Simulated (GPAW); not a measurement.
# Bands by layer and vacuum level of the (111) face of bcc Li (18-atom slab), part 3 of 4

Aim: the bands that angle-resolved photoemission would see on the (111) face of bcc Li (18-atom slab), and the vacuum level.

GPAW 26.7.0; DFT, PBEsol, PAW datasets of GPAW, plane waves, scalar-relativistic.

So far, work function, upper face (eV): step 3 (relaxation) 2.88.

## 4. Layer-resolved bands, DOS and potential

This is the main run. States are solved along the surface zone's path and weighed by where they lie along the normal, since photoemission sees the top layers.

run.py

```python
import json
import numpy as np
from ase import Atoms
from ase.parallel import paropen
from gpaw import GPAW, PW, FermiDirac, Mixer, MixerDif, setup_paths

setup_paths.insert(0, '.')
atoms = Atoms(['Li', 'Li', 'Li', 'Li', 'Li', 'Li', 'Li', 'Li', 'Li', 'Li', 'Li', 'Li', 'Li', 'Li', 'Li', 'Li', 'Li', 'Li'],
              cell=[[4.9629, 0.0, 0.0], [2.48145, 4.297997, 0.0], [0.0, 0.0, 30.22181]],
              scaled_positions=[[0.0, 0.0, 0.781772], [0.333333, 0.333333, 0.742259], [0.666667, 0.666667, 0.721297], [-0.0, -0.0, 0.684913], [0.333333, 0.333333, 0.64681], [0.666667, 0.666667, 0.619004], [0.0, 0.0, 0.583801], [0.333333, 0.333333, 0.550281], [0.666667, 0.666667, 0.51676], [0.0, 0.0, 0.48324], [0.333333, 0.333333, 0.449719], [0.666667, 0.666667, 0.416199], [0.0, 0.0, 0.380999], [0.333333, 0.333333, 0.353192], [0.666667, 0.666667, 0.315088], [0.0, 0.0, 0.278701], [0.333333, 0.333333, 0.257737], [0.666667, 0.666667, 0.218226]],
              pbc=(True, True, True))
params = dict(mode=PW(500),
              xc='PBEsol',
              kpts={'size': (12, 12, 1), 'gamma': True},
              occupations=FermiDirac(0.05),
              nbands=-23,
              maxiter=200,
              txt='gs.txt',
              mixer=Mixer(0.05, 8, 80))
atoms.calc = calc = GPAW(**params)
atoms.get_potential_energy()
ef = calc.get_fermi_level()
nk, ns = len(calc.get_ibz_k_points()), calc.get_number_of_spins()
out = dict(free=atoms.get_potential_energy(force_consistent=True), ef=ef, nel=calc.get_number_of_electrons(), cell=atoms.cell[:], frac=atoms.get_scaled_positions(wrap=False),
           eig=[[calc.get_eigenvalues(k, s) for k in range(nk)] for s in range(ns)], forces=atoms.get_forces(apply_constraint=False))
out['v'] = calc.get_electrostatic_potential().mean(axis=(0, 1))
out['site_potential'] = calc.get_atomic_electrostatic_potentials()
dos = calc.dos(shift_fermi_level=False)
e = ef + np.arange(-30, 12, 0.05)
out['e'], out['dos'] = e - ef, dos.raw_dos(e, width=0.15)
kpts = [[-0.333333, 0.333333, 0.0], [-0.375, 0.3125, 0.0], [-0.416667, 0.291667, 0.0], [-0.458333, 0.270833, 0.0], ..., [-0.354167, 0.291667, 0.0]]  # list cut here
bands = calc.fixed_density(kpts=kpts, symmetry='off', txt='bands.txt', convergence={'bands': -5})
out['band_e'] = [[bands.get_eigenvalues(k, s) for k in range(len(kpts))] for s in range(ns)]
bands.write('bands.gpw', mode='all')
with paropen('out.json', 'w') as f:
    json.dump(out, f, default=lambda a: a.tolist())
```

Run with:

```
> gpaw-setup -f PBEsol Li > setup.log
> OMP_NUM_THREADS=1 mpirun -n 4 gpaw python run.py > run.log
```

Numbers of over 12 decimals in the logs are rounded to 6 here.

The log of the run:

```text
__  _  _
 | _ |_)|_||  |
 |__||  | ||/\| - 26.7.0

units:  Angstrom and eV
cores:  4
OpenMP: True

Versions:

Paths:

Git-hashes:

OMP_NUM_THREADS: 1

Environment variables:
  GPAW_CPUPY:          False
  GPAW_DEBUG:          False
  GPAW_MPI_BACKEND:    cgpaw
  GPAW_MPI_OPTIONS:    None
  GPAW_NO_C_EXTENSION: False
  GPAW_NO_GPU_MPI:     False
  GPAW_TRACE:          False
  GPAW_USE_GPUS:       False

Input parameters:
  mode=PW(ecut=500.0),
  kpts=MonkhorstPack(size=(12, 12, 1), gamma=True),
  maxiter=200,
  mixer=Pulay(name='pulay', nmaxold=8, beta=0.05, weight=80, sigma=0.015, g_ss=None),
  nbands=-23,
  occupations=Occupations(name='fermi-dirac', width=0.05, fixmagmom=False),
  xc=XC(name='PBEsol')

Diagonalizing LCAO Hamiltonian
Converting LCAO to pw mode

       Li
              Li     Li

       Li
              Li     Li

       Li     Li
                     Li

       Li
              Li     Li

       Li     Li
                     Li

       Li     Li
                     Li

Atoms  # Å, Bohr magnetons
|    | symbol |        x |        y |         z |    initial magnetic moments |
|----|--------|----------|----------|-----------|-----------------------------|
|  0 |     Li | 0.000000 | 0.000000 | 23.626565 | ( 0.0000,  0.0000,  0.0000) |
|  1 |     Li | 2.481448 | 1.432664 | 22.432410 | ( 0.0000,  0.0000,  0.0000) |
|  2 |     Li | 4.962902 | 2.865333 | 21.798901 | ( 0.0000,  0.0000,  0.0000) |
|  3 |     Li | 0.000000 | 0.000000 | 20.699311 | ( 0.0000,  0.0000,  0.0000) |
|  4 |     Li | 2.481448 | 1.432664 | 19.547769 | ( 0.0000,  0.0000,  0.0000) |
|  5 |     Li | 4.962902 | 2.865333 | 18.707421 | ( 0.0000,  0.0000,  0.0000) |
|  6 |     Li | 0.000000 | 0.000000 | 17.643523 | ( 0.0000,  0.0000,  0.0000) |
|  7 |     Li | 2.481448 | 1.432664 | 16.630488 | ( 0.0000,  0.0000,  0.0000) |
|  8 |     Li | 4.962902 | 2.865333 | 15.617423 | ( 0.0000,  0.0000,  0.0000) |
|  9 |     Li | 0.000000 | 0.000000 | 14.604387 | ( 0.0000,  0.0000,  0.0000) |
| 10 |     Li | 2.481448 | 1.432664 | 13.591322 | ( 0.0000,  0.0000,  0.0000) |
| 11 |     Li | 4.962902 | 2.865333 | 12.578287 | ( 0.0000,  0.0000,  0.0000) |
| 12 |     Li | 0.000000 | 0.000000 | 11.514479 | ( 0.0000,  0.0000,  0.0000) |
| 13 |     Li | 2.481448 | 1.432664 | 10.674102 | ( 0.0000,  0.0000,  0.0000) |
| 14 |     Li | 4.962902 | 2.865333 |  9.522530 | ( 0.0000,  0.0000,  0.0000) |
| 15 |     Li | 0.000000 | 0.000000 |  8.422849 | ( 0.0000,  0.0000,  0.0000) |
| 16 |     Li | 2.481448 | 1.432664 |  7.789279 | ( 0.0000,  0.0000,  0.0000) |
| 17 |     Li | 4.962902 | 2.865333 |  6.595185 | ( 0.0000,  0.0000,  0.0000) |

Unit cell  # Å
| periodic |        x |        y |         z |   lengths |    angles |
|----------|----------|----------|-----------|-----------|-----------|
|      yes | 4.962900 | 0.000000 |  0.000000 |  4.962900 | 90.000000 |
|      yes | 2.481450 | 4.297997 |  0.000000 |  4.962900 | 90.000000 |
|      yes | 0.000000 | 0.000000 | 30.221810 | 30.221810 | 59.999997 |

Number of symmetries: 1
Symmetry operations  # r_c * U_cc + t_c -> r_c
|   | kind |            matrix            |
|---|------|------------------------------|
| 0 |  E   |  1, 0, 0,  0, 1, 0,  0, 0, 1 |

BZ-sampling:
  Number of BZ points: 144
  Number of IBZ points: 74

  Monkhorst-Pack size: [12, 12, 1]
  Monkhorst-Pack shift: [0.041667, 0.041667, 0.0]

K-points  # in reciprocal-cell coordinates
|     |                                coordinates |     weight |
|-----|--------------------------------------------|------------|
|   0 | ( -0.00000000,  -0.00000000,   0.00000000) | 0.00694444 |
|   1 | ( -0.00000000,   0.08333333,   0.00000000) | 0.01388889 |
|   2 | ( -0.00000000,   0.16666667,   0.00000000) | 0.01388889 |
|   3 | ( -0.00000000,   0.25000000,   0.00000000) | 0.01388889 |
|   4 | ( -0.00000000,   0.33333333,   0.00000000) | 0.01388889 |
|   5 | ( -0.00000000,   0.41666667,   0.00000000) | 0.01388889 |
|   6 | ( -0.00000000,   0.50000000,   0.00000000) | 0.00694444 |
|   7 | (  0.08333333,  -0.41666667,   0.00000000) | 0.01388889 |
|   8 | (  0.08333333,  -0.33333333,   0.00000000) | 0.01388889 |
|   9 | (  0.08333333,  -0.25000000,   0.00000000) | 0.01388889 |
| ... |                                            |            |
|  73 | (  0.50000000,   0.50000000,   0.00000000) | 0.00694444 |

Plane wave coefficients: 16485
Cutoff: 500.0 eV

Spin-components: 1 (collinear spins)
Bands:           32
Projectors:      90
Spin-degeneracy: 2
Datatype:        complex128

  Storage: CPU
  Wave functions: 615_035_904 bytes (153_758_976 per core)
  Projectors: 615_035_904 bytes (153_758_976 per core)

Parallelization:
  kpt:    4
  domain: 1
  band:   1

Density:
  Valence electrons: 18.0
  Components: 1
  Grid points: [ 27  27 160]
  Charge: 0.0  # |e|

Potential:
  Grid points: [ 27  27 160]

species:
  Li:
    name:    Lithium
    Z:       3.0
    valence: 1
    core:    2
    charge:  0.0  # [|e|]
    compensation charges:
      type: gauss
      rc: 0.33  # [Å]
      lmax: 2
    cutoffs:
      filter: 1.91  # [Å]
      core: 2.55  # [Å]
    projectors
    | kind |    occ | energy [eV] | rcut [Å] |
    |------|--------|-------------|----------|
    |   2s |  1.000 |      -2.822 |    1.058 |
    |   2p |  0.000 |      -1.056 |    1.058 |
    |    s |        |      24.389 |    1.058 |
    |    p |        |      26.155 |    1.058 |
    |    d |        |       0.000 |    1.058 |

    Using partial waves for Li as LCAO basis

Reference energy: -3618.645717  # eV

eigensolver:
  PPCG
  Converge bands: occupied
  niter=2

density mixing:
  Pulay-Mixer
  Linear mixing parameters: 0.05
  Old densities: 8
  Fourier metric: weight=80, sigma=0.015

occupation numbers:
  Fermi-Dirac:
    width: 0.0500  # eV

poisson solver:
  ecut: 4000.0  # eV

xc functional:
  name: PBEsol with 2 nearest neighbor stencil

Initialization done in: 9.988 s

convergence criteria:
- Maximum [total energy] change in last 3 cyles: 0.0005 eV / valence electron
- Maximum integral of absolute [dens]ity change: 0.0001 electrons / valence electron
- Maximum integral of absolute [eigenst]ate change: 4e-08 eV^2 / valence electron
maximum number of iterations: 200

SCF iterations
|iter     |     time |      energy | eigst |  dens |
|---------|----------|-------------|-------|-------|
|iter:   1|       0s |  -34.977108 | -0.13 |       |
|iter:   2|      28s |  -34.442476 | -1.25 | -0.74 |
|iter:   3|      55s |  -34.213859 | -2.52 | -0.79 |
|iter:   4|      82s |  -33.932294 | -2.96 | -0.94 |
|iter:   5|     109s |  -33.993068 | -3.16 | -1.10 |
|iter:   6|     136s |  -33.878776 | -3.56 | -1.07 |
|iter:   7|     162s |  -33.854535 | -4.01 | -1.26 |
|iter:   8|     188s |  -33.870735 | -3.09 | -1.37 |
|iter:   9|     214s |  -33.873691 | -3.44 | -1.51 |
|iter:  10|     241s |  -33.870318c| -4.25 | -1.75 |
|iter:  11|     266s |  -33.868936c| -4.28 | -1.93 |
|iter:  12|     290s |  -33.869193c| -4.81 | -2.51 |
|iter:  13|     314s |  -33.869213c| -6.31 | -2.83 |
|iter:  14|     337s |  -33.869253c| -6.33 | -2.87 |
|iter:  15|     360s |  -33.869262c| -7.12 | -3.15 |
|iter:  16|     383s |  -33.869262c| -8.17c| -3.31 |
|iter:  17|     399s |  -33.869264c| -7.61c| -3.44 |
|iter:  18|     422s |  -33.869269c| -7.68c| -3.57 |
|iter:  19|     445s |  -33.869271c| -7.87c| -3.69 |
|iter:  20|     468s |  -33.869272c| -8.26c| -3.74 |
|iter:  21|     484s |  -33.869272c| -7.76c| -4.01c|

Converged in 21 steps
SCF loop duration: 510.606 s (24.315 s/step)
Energy contributions relative to reference atoms: (reference = -3618.645717)

Energy contributions:
  Kinetic:          29.383869
  Coulomb:         -26.285223
  Zero:             -0.004789
  External:          0.000000
  Xc:              -36.927989
  Entropy:          -0.070280
  Spinorbit:         0.000000
  ----------------------------
  Free energy:     -33.904412
  Extrapolated:    -33.869272

dipole moment: (-25.630908, -14.798010, 0.000440)  # |e|*Ang

Fermi level: -0.967
Eigenvalues  # (at kpt = [-0.000, -0.000, 0.000])
| band index |      eig [eV] | occ [0-2] |
|------------|---------------|-----------|
|          0 |        -4.387 |     2.000 |
|          1 |        -4.182 |     2.000 |
|          2 |        -3.829 |     2.000 |
|          3 |        -3.330 |     2.000 |
|          4 |        -2.691 |     2.000 |
|          5 |        -2.011 |     2.000 |
|          6 |        -1.282 |     1.996 |
|          7 |        -0.410 |     0.000 |
|          8 |         0.336 |     0.000 |
|          9 |         1.135 |     0.000 |
|         10 |         1.316 |     0.000 |
|         11 |         1.316 |     0.000 |
|         12 |         1.390 |     0.000 |
|         13 |         1.390 |     0.000 |
|         14 |         1.529 |     0.000 |
|        ... |               |           |
|         31 |         3.477 |     0.000 |

No gap
No difference between direct/indirect transitions

Forces  # eV/Ang
|        x |        y |        z |
|----------|----------|----------|
| -0.00000 | -0.00000 |  0.00742 |  # Li   0
|  0.00001 |  0.00000 | -0.01963 |  # Li   1
| -0.00001 | -0.00000 | -0.03859 |  # Li   2
| -0.00000 | -0.00000 | -0.03125 |  # Li   3
|  0.00000 |  0.00000 |  0.03644 |  # Li   4
| -0.00001 | -0.00000 |  0.00044 |  # Li   5
| -0.00000 | -0.00000 | -0.00604 |  # Li   6
|  0.00000 |  0.00000 | -0.06831 |  # Li   7
| -0.00000 | -0.00000 |  0.04716 |  # Li   8
|  0.00000 |  0.00000 | -0.04710 |  # Li   9
|  0.00000 |  0.00000 |  0.06834 |  # Li  10
| -0.00000 | -0.00000 |  0.00604 |  # Li  11
| -0.00000 | -0.00000 | -0.00055 |  # Li  12
|  0.00000 |  0.00000 | -0.03654 |  # Li  13
| -0.00000 | -0.00000 |  0.03122 |  # Li  14
| -0.00000 | -0.00000 |  0.03866 |  # Li  15
|  0.00001 |  0.00000 |  0.01970 |  # Li  16
| -0.00000 | -0.00000 | -0.00746 |  # Li  17

Force computation time: 4.367  # s

timing:  # [seconds]
  Total:  680.631  # ━━━━━━━━━━━━━━━━━━━━━━━━━━━━━━━━━━━━━━━━━━━━━━━━━━━━━━━━
  Init:     9.560  # ━
  SCF:    510.606  # ━━━━━━━━━━━━━━━━━━━━━━━━━━━━━━━━━━━━━━━━━━
  Forces:   4.367  # ╸

Max RSS: 853.594  # MiB
```

The job ended after 11 min (4 MPI ranks of Arm Neoverse V1, shared host).

Numbers from this step:

```
Fermi energy              : -0.9673 eV
work function, upper face : 2.905 eV
work function, lower face : 2.905 eV
DOS at the Fermi level    : 8.666 states/eV/cell
```

A(k,E), total over k along the path and E. Zero: Fermi level.

Ten even steps from '0' (0.0 eV⁻¹) to '9' (13.2 eV⁻¹), each cell a mean:
```
222233335865555534444444563322
000000123257567544443344200000
222222222236974333123322222222
000122222345245332223322220000
222111134541113553322222223222
223324545300000244533322223333
333444541001110003334345543333
334466211111111111332222335433
455531111100000111123322323454
763111110011111001111343323457
122111111111111110111134555321
001221111111111111112210000000
000002222111111122221000000000
000000001222222211000000000000
000000000000000000000000000000
000000000000000000000000000000
000000000000000000000000000000
000000000000000000000000000000
000000000000000000000000000000
000000000000000000000000000000
000000000000000000000000000000
000000000000000000000000000000
```
Columns: k along the path (Å⁻¹) from 0 to 2.00; rows upwards: E (eV) from -7.7 to 3.7.

A(k,E), top over k along the path and E. Zero: Fermi level.

Values in eV⁻¹, 12 rows by 16 columns, each cell a mean:
```
0.43 0.36 0.40 0.53 0.78 1.32 1.59 1.55 0.94 0.90 0.80 0.88 0.92 0.66 0.47 0.45
0.89 0.86 1.02 0.91 0.93 1.08 1.30 1.32 1.07 0.84 0.95 0.89 0.84 0.85 0.84 0.88
0.74 0.69 0.68 0.82 1.03 0.73 0.37 0.46 0.91 0.99 0.77 0.92 1.00 0.91 0.75 0.76
0.78 0.96 1.12 1.07 0.59 0.30 0.32 0.30 0.37 0.79 0.92 0.90 0.84 0.97 1.08 0.86
1.24 1.09 0.73 0.29 0.31 0.40 0.34 0.38 0.38 0.29 0.57 0.72 0.75 0.77 0.91 1.24
0.61 0.49 0.35 0.41 0.29 0.27 0.31 0.29 0.26 0.35 0.39 0.61 0.88 0.85 0.78 0.60
0.02 0.10 0.30 0.40 0.48 0.42 0.43 0.42 0.45 0.46 0.42 0.23 0.05 0.03 0.02 0.02
0.01 0.01 0.01 0.03 0.13 0.19 0.22 0.21 0.18 0.07 0.02 0.01 0.01 0.01 0.01 0.01
0.00 0.00 0.00 0.00 0.01 0.01 0.01 0.01 0.01 0.01 0.00 0.00 0.00 0.00 0.00 0.00
0.00 0.00 0.00 0.00 0.00 0.00 0.00 0.00 0.00 0.00 0.00 0.00 0.00 0.00 0.00 0.00
0.00 0.00 0.00 0.00 0.00 0.00 0.00 0.00 0.00 0.00 0.00 0.00 0.00 0.00 0.00 0.00
0.00 0.00 0.00 0.00 0.00 0.00 0.00 0.00 0.00 0.00 0.00 0.00 0.00 0.00 0.00 0.00
```
Columns: k along the path (Å⁻¹) from 0 to 2.00; rows upwards: E (eV) from -7.7 to 3.7.

[end of part 3 of 4]

[Logs are printed without paths, hosts, clocks, repeated set-up lines and the standing remarks that a program may print on its own settings, such as how far it seeks lower states.]

[Hosts, paths, dates, database ids (printed as entryN), source tags and the programs' standing remarks are cut or masked in the printed files.]

[Maps of the electrostatic potential energy from the unnamed code leave out the sawtooth potential of an applied field or a dipole correction, so their vacuum need not be flat; work functions include it.]
